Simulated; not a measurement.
# Formation energy and levels of the vacancy V_O in ThSiO4 (I4_1/amd)

Charge states of V_O in ThSiO4 (I4_1/amd), set against the band edges. Model: a cell of 96 host atoms with 1 O taken out.

Calculated with an electronic-structure code; place-levels on PBEsol runs: charge-transition levels and formation energies with image-charge correction and potential alignment at the atomic sites; PAW set soft_1.

### 1. The starting structure

The cell holds 95 atoms: 16 Th, 16 Si and 63 O. Cell: a = 11.891 Å, b = 11.891 Å, c = 11.891 Å, α = 106.3°, β = 106.3°, γ = 116.0°. It derives from ThSiO4 (space group I4_1/amd). Nearest the centre at fractional (0.583, 0.672, 0.589): Si87 at 1.64 Å, Th86 at 2.36 Å, Th85 at 2.45 Å, O56 at 2.53 Å, O9 at 2.76 Å, O72 at 2.76 Å, O94 at 2.82 Å, O79 at 3.06 Å.

Screening for the image-charge correction: ε∞ = (3.70, 3.70, 3.93), ε0 = (13.49, 13.49, 12.00), computed on the host (DFPT, PBEsol).

The cell's shortest repeat is 11.9 Å.

### 2. The runs of each charge state

Levels follow from differences of total energies between charge states, each relaxed by itself.

Random displacements of about 0.05 Å break the site symmetry at the start, so that the relaxation can reach a distorted minimum if there is one. Forces are taken at the zone centre alone. The cell holds 1 electron more than the neutral one, with a uniform background that keeps it neutral on the whole. The electron count is odd, so at least one spin is unpaired; this run locks the moment at 1 μB.

One of the inputs; charge, spin and start change from state to state.

File qm1_M1.relax/input.yaml:

```yaml
crystal:
  lattice:
    - [-3.56516472, 3.56516472, 3.15100378]
    - [3.56516472, -3.56516472, 3.15100378]
    - [3.56516472, 3.56516472, -3.15100378]
  atoms:
    - { symbol: Th, position: [0.5, 0.5, 0.0] }
    - { symbol: Th, position: [0.25, 0.75, 0.5] }
    - { symbol: Si, position: [0.0, 0.0, 0.0] }
    - { symbol: Si, position: [0.75, 0.25, 0.5] }
    - { symbol: O, position: [0.166937, 0.344175, 0.177237] }
    - { symbol: O, position: [0.7397, 0.416937, 0.322763] }
    - { symbol: O, position: [0.094175, 0.416937, 0.677237] }
    - { symbol: O, position: [0.166937, 0.9897, 0.822763] }
    - { symbol: O, position: [0.655825, 0.833063, 0.822763] }
    - { symbol: O, position: [0.583063, 0.2603, 0.677237] }
    - { symbol: O, position: [0.583063, 0.905825, 0.322763] }
    - { symbol: O, position: [0.0103, 0.833063, 0.177237] }
  supercell: [2, 2, 2]
  defects: [{ vacancy: 88 }]
total_charge: -1
basis:
  ecutwfc: 420
  xc_grid: 2
hamiltonian:
  xc: pbesol
  pseudopotentials: { kind: paw, paw: { folder: soft_1 }, xc_functional: pbe }
kpoints:
  mp_grid: { grid: [1, 1, 1] }
magnetization:
  spin_polarized: true
  initial_magnetization: 1
  spin_locking: { lock_magnetization: hard }
scf:
  occupations: { method: fixed }
  max_iter: 100
output:
  forces: true
  charged_corrections:
    epsilon: [3.7, 3.7, 3.93]
    static_epsilon: [13.49, 13.49, 12.0]
    defect_position: [0.583469, 0.672088, 0.588619]
relax:
  f_tol: 0.02
  max_steps: 60
  random_displacement: { amplitude: 0.05, seed: 699 }
checkpoint:
  write: "../qm1_M1.relax.run"
  compress: false
  write_wavefunctions: true
  write_every: 100000
```

Run with:

```
$ dft run input.yaml --threads 4 --pin off --max-ram 17899MiB --backend cpu --events-out ev --progress --plain --runs-dir out
```

The energy is taken again at one point at (¼, ¼, ¼), on the same structure.

The run of this state that the levels use, under PBEsol:

File qm1_M1.semi/input.yaml:

```yaml
crystal:
  checkpoint: "../qm1_M1.relax.run"
  host: checkpoint
total_charge: -1
basis:
  ecutwfc: 420
  xc_grid: 2
hamiltonian:
  xc: pbesol
  pseudopotentials: { kind: paw, paw: { folder: soft_1 }, xc_functional: pbe }
kpoints:
  mp_grid: { grid: [1, 1, 1], shift: [0.25, 0.25, 0.25] }
magnetization:
  spin_polarized: true
  initial_magnetization: 1
  spin_locking: { lock_magnetization: hard }
scf:
  occupations: { method: fermi_dirac, width: 0.01 }
  max_iter: 100
output:
  forces: true
  charged_corrections:
    epsilon: [3.7, 3.7, 3.93]
    static_epsilon: [13.49, 13.49, 12.0]
    defect_position: [0.583469, 0.672088, 0.588619]
  eigenvalues: true
  eigenstates: { localisation: true }
  populations: true
  efg: {}
  write_density: true
  write_potential: true
  volumetric_format: npy
checkpoint:
  read: "../qm1_M1.relax.run"
  write: "../qm1_M1.semi.run"
  compress: false
  write_wavefunctions: false
  write_every: 100000
```

Relaxations under PBEsol at the zone centre alone; times on 4 threads of Arm Neoverse V1, shared host:

| charge | moment (μB) | occupations | outcome | steps | largest displacement against the far atoms (Å) | time |
| --- | --- | --- | --- | --- | --- | --- |
| −1 | 1 | fixed | converged | 17 | 0.30 | 8.7 min |
| 0 | 0 | fixed | converged | 6 | 0.22 | 77 s |
| +1 | 1 | fixed | converged | 5 | 0.10 | 2.4 min |
| +2 | 0 | fixed | not converged | - | - | 70 s |
| +2 | 0 | fermi-dirac | converged | 14 | 1.09 | 3.2 min |

Single points under PBEsol at one point at (¼, ¼, ¼); times on 4 threads of Arm Neoverse V1, shared host:

| charge | moment (μB) | occupations | outcome | time |
| --- | --- | --- | --- | --- |
| −1 | 1 | fermi-dirac | converged | 2.7 min |
| 0 | 0 | fermi-dirac | converged | 59 s |
| +1 | 1 | fermi-dirac | converged | 2.6 min |
| +2 | 0 | fermi-dirac | converged | 60 s |

Distances (Å) from the ideal centre to the nearest atoms after relaxation with PBEsol:

| charge | moment (μB) | 1. | 2. | 3. | 4. | 5. | 6. |
| --- | --- | --- | --- | --- | --- | --- | --- |
| −1 | 1 | Si 1.36 | Th 2.29 | Th 2.39 | O 2.45 | O 2.73 | O 2.73 |
| 0 | 0 | Si 1.44 | Th 2.39 | O 2.47 | Th 2.48 | O 2.74 | O 2.74 |
| +1 | 1 | Si 1.70 | Th 2.46 | O 2.47 | Th 2.54 | O 2.75 | O 2.76 |
| +2 | 0 | Th 2.47 | Th 2.53 | O 2.62 | O 2.71 | Si 2.72 | O 2.82 |

### 3. place-levels, PBEsol

A charged cell interacts with its images and the background, and its potential has another zero than the host's. place-levels removes the first by a point-charge model, screened by the static dielectric constant since the ions have relaxed around the charge, and the second by comparing potentials at atoms far from the defect.

The host is a run of the defect-free crystal in the same cutoffs, grids and k-points, so that basis and sampling errors cancel in part in the differences. The host is run in a cell of 12 atoms on a matching mesh. Its band edges are searched through the zone by a band path, so the gap is smaller than, or equal to, that on the mesh. Chemical potentials are energies per atom of O (O2 molecule), run with the same functional and cutoff.

File levels.semi.yaml:

```yaml
host:
  run: host.semi.run
states: [qm1_M1.semi.run, q0.semi.run, qp1_M1.semi.run, qp2.semi.run]
geometry_from:
  qm1_M1.semi.run: qm1_M1.relax.run
  q0.semi.run: q0.relax.run
  qp1_M1.semi.run: qp1_M1.relax.run
  qp2.semi.run: qp2.relax_smeared.run
  host.semi.run: host.relax.run
chemical_potentials:
  O:
    energy: -558.291301
    dataset: <sha256 of the dataset>
```

Run with:

```
$ dft place-levels levels.semi.yaml -- --threads 4 --pin off --max-ram 17899MiB
```

Numbers of over 12 decimals in the logs are rounded to 6 here.

Log:

```text
[... repeated set-up lines and file paths are left out, and long positions are rounded to six places ...]
(+2/+1) 2.631 eV above the valence edge, 2.358 eV under the conduction edge; not on the lower envelope
(+1/0) 2.079 eV above the valence edge, 2.909 eV under the conduction edge; not on the lower envelope
(0/-1) 5.002 eV above the valence edge, in the conduction band
(+2/0) 2.355 eV above the valence edge, 2.634 eV under the conduction edge: charges between them are lowest nowhere
formation energy of charge +2: +1.266 eV with the Fermi level at the valence edge
formation energy of charge +1: +3.897 eV with the Fermi level at the valence edge
formation energy of charge 0: +5.976 eV with the Fermi level at the valence edge
formation energy of charge -1: +10.978 eV with the Fermi level at the valence edge
  edges by pbesol, gap 4.989 eV; the host is sampled to repeats of 19.03 Å
  the defect's cells are sampled to repeats of 19.03 Å, like sampling
  charge +2: -254444.6268 eV with its correction of +0.275 eV, at epsilon [13.49, 13.49, 12], aligned at sites: -0.1577 eV, mean over 36 atomic sites at or beyond 5.95 Å from the defect at [0.5835, 0.6721, 0.5886], with +0.000000 for the charge's moments and [...]
  charge +1: -254434.3962 eV with its correction of +0.054 eV, at epsilon [13.49, 13.49, 12], aligned at sites: -0.0936 eV, mean over 36 atomic sites at or beyond 5.95 Å from the defect at [0.5835, 0.6721, 0.5886], with +0.000000 for the charge's moments and [...]
  charge 0: +0.000 eV for its dipole among its images, +0.000 omitted
  charge -1: -254412.1154 eV with its correction of +0.168 eV, at epsilon [13.49, 13.49, 12], aligned at sites: -0.0206 eV, mean over 36 atomic sites at or beyond 5.95 Å from the defect at [0.5835, 0.6721, 0.5886], with +0.000000 for the charge's moments and [...]
  of states[3] (qp2.semi.run): how wide its charge is, is not read beside other atoms or cores, and a band state would take no correction. [...]
  of states[2] (qp1_M1.semi.run): how wide its charge is, is not read beside other atoms or cores, and a band state would take no correction. [...]
  of states[1] (q0.semi.run): its displacements don't fall off away from the defect: farther atoms stand 0.013 Å off the host's places. [...]
  of states[0] (qm1_M1.semi.run): how wide its charge is, is not read beside other atoms or cores, and a band state would take no correction. [...]
```

Run time: 0.31 s. Hardware: 4 threads of Arm Neoverse V1, shared host.

Levels between the charges placed, in eV above the valence top:

|  | gap (eV) | (+2/+1) | (+1/0) | (0/−1) |
| --- | --- | --- | --- | --- |
| PBEsol | 4.99 | 2.63 | 2.08 | 5.00 |

Corrections by state:

| charge | moment (μB) | image terms and alignment (eV) | band filling (eV) | ε used | over the lowest of its charge, as the program ranks them, band filling apart (eV) |
| --- | --- | --- | --- | --- | --- |
| +2 | 0.0 | 0.275 | - | principal values (12.00, 13.49, 13.49) | 0.000 |
| +1 | 1.0 | 0.054 | - | principal values (12.00, 13.49, 13.49) | 0.000 |
| 0 | 0.0 | 0.000 | - | - | 0.000 |
| −1 | 1.0 | 0.168 | - | principal values (12.00, 13.49, 13.49) | 0.000 |

From the program's caveats on the states, each cut to its opening words:

- charge +2, +1 (1 μB), −1 (1 μB): how wide its charge is, is not read beside other atoms or cores, and a band state would take no correction
- charge +2: its alignment with the host at atomic sites is doubtful: the mean over the far sites moves by +0.1503 eV from their farther parts to their nearer, more than [...]
- charge +2: its displacements don't fall off away from the defect: farther atoms stand 0.049 Å off the host's places
- charge +1 (1 μB): its displacements don't fall off away from the defect: farther atoms stand 0.02 Å off the host's places
- charge 0: its displacements don't fall off away from the defect: farther atoms stand 0.013 Å off the host's places
- charge −1 (1 μB): its displacements don't fall off away from the defect: farther atoms stand 0.011 Å off the host's places

Chemical potentials of the elements' reference phases, run alike. Formation energies (elemental references), with the Fermi level at the valence top and at the conduction bottom (gap 4.99 eV):

| charge | at valence top (eV) | at conduction bottom (eV) | correction included (eV) |
| --- | --- | --- | --- |
| +2 | 1.27 | 11.24 | 0.27 |
| +1 | 3.90 | 8.89 | 0.05 |
| 0 | 5.98 | 5.98 | 0.00 |
| −1 | 10.98 | 5.99 | 0.17 |

Fermi level (eV), lowest formation energy (eV) and a bar from the least value:
```
     0.00       1.27 
     0.45       2.17 ######
     0.91       3.08 ############
     1.36       3.98 #################
     1.81       4.89 #######################
     2.27       5.80 #############################
     2.72       5.98 ##############################
     3.18       5.98 ##############################
     3.63       5.98 ##############################
     4.08       5.98 ##############################
     4.54       5.98 ##############################
     4.99       5.98 ##############################
```

The lowest state changes at 2.35 eV (+2/0) above the valence top. The step +2/0 skips a computed charge state: negative-U behaviour.

### 4. What a wrong or other choice does

In this try the input is made faulty on purpose, to show what that does.

A choice is tested by changing it alone.

levels.semi.try.yaml is levels.semi.yaml with these lines changed:

```diff
+epsilon: [3.7, 3.7, 3.93]
+static_epsilon: [3.7, 3.7, 3.93]
```

Run with:

```
$ dft place-levels levels.semi.try.yaml -- --threads 4 --pin off --max-ram 17899MiB
```

Log:

```text
[...]
(0/-1) 5.150 eV above the valence edge (+5.240 eV without the band-filling correction), in the conduction band
[...]
formation energy of charge +2: +2.219 eV with the Fermi level at the valence edge
formation energy of charge +1: +4.135 eV with the Fermi level at the valence edge
formation energy of charge 0: +5.976 eV with the Fermi level at the valence edge
formation energy of charge -1: +11.126 eV with the Fermi level at the valence edge
  edges by pbesol, gap 4.989 eV; the host is sampled to repeats of 19.03 Å
[... the lines on each state left out ...]
```

Elapsed: 0.3 s, on 4 threads of Arm Neoverse V1, shared host.

The change: the electronic dielectric constant for relaxed ions.

Levels in eV above the valence top; the changed ones are not the defect's:

|  | gap (eV) | (+2/+1) | (+1/0) | (0/−1) |
| --- | --- | --- | --- | --- |
| changed | 4.99 | 1.92 | 1.84 | 5.15 |
| as set up | 4.99 | 2.63 | 2.08 | 5.00 |

The largest shift is 0.71 eV, band-filling terms included.

### 5. Outcome

- gap of the host: 4.99 eV (PBEsol)
- level (plus 2/plus 1): 2.63 eV above the valence top, not a change between lowest states
- level (plus 1/0): 2.08 eV above the valence top, not a change between lowest states
- level (0/minus 1): 5.00 eV above the valence top, past the conduction bottom
- level (plus 2/0): 2.35 eV above the valence top
- lowest of the charges placed, just above the valence top (0.02 eV): +2
- lowest of the charges placed, just below the conduction bottom (0.02 eV): 0
- lowest formation energy at mid-gap of the charges run, elemental references: 5.98 eV

What this shows: Of the charges placed (−1, 0, +1 and +2), the lowest changes at 2.35 eV (+2/0) above the valence top, in a gap of 4.99 eV. (+2/0) passes over charge +1, which lies 0.28 eV above the two there; a lower structure or spin state of it, if missed, would change that. (0/−1) lies 0.01 eV from a band edge, less than the doubt on such levels. Charges above +2 were not placed, so these runs say nothing of levels that involve them. States placed: +2 at 0 μB; +1 at 1 μB; 0 at 0 μB; −1 at 1 μB. Other spin states or structures, where not listed, weren't placed. The program doubts the alignment of potentials for at least one state, a sign that the cell is small. Keep in mind: one k-point off the zone centre stands for the whole zone; PBEsol makes the gap too small and tends to spread out bound carriers; where a gas molecule sets a chemical potential or the host's formation energy, its binding is uncorrected; spin–orbit coupling, which can matter with heavy atoms, is left out.

[Logs are printed without paths, hosts, clocks, repeated set-up lines and the standing remarks that a program may print on its own settings, such as how far it seeks lower states.]

[Hosts, paths, dates, database ids (printed as entryN), source tags and the programs' standing remarks are cut or masked in the printed files.]

[Where a table of states has a column of steps, it counts the stored structures, which are thinned; the runs took as many ionic steps or more.]

[A defect's name tells the site on which it was built; relaxed atoms can leave that site.]

[For some hosts the program warned that the k-mesh of the response run may be too coarse for force constants and the static dielectric constant; such warnings are not shown here.]
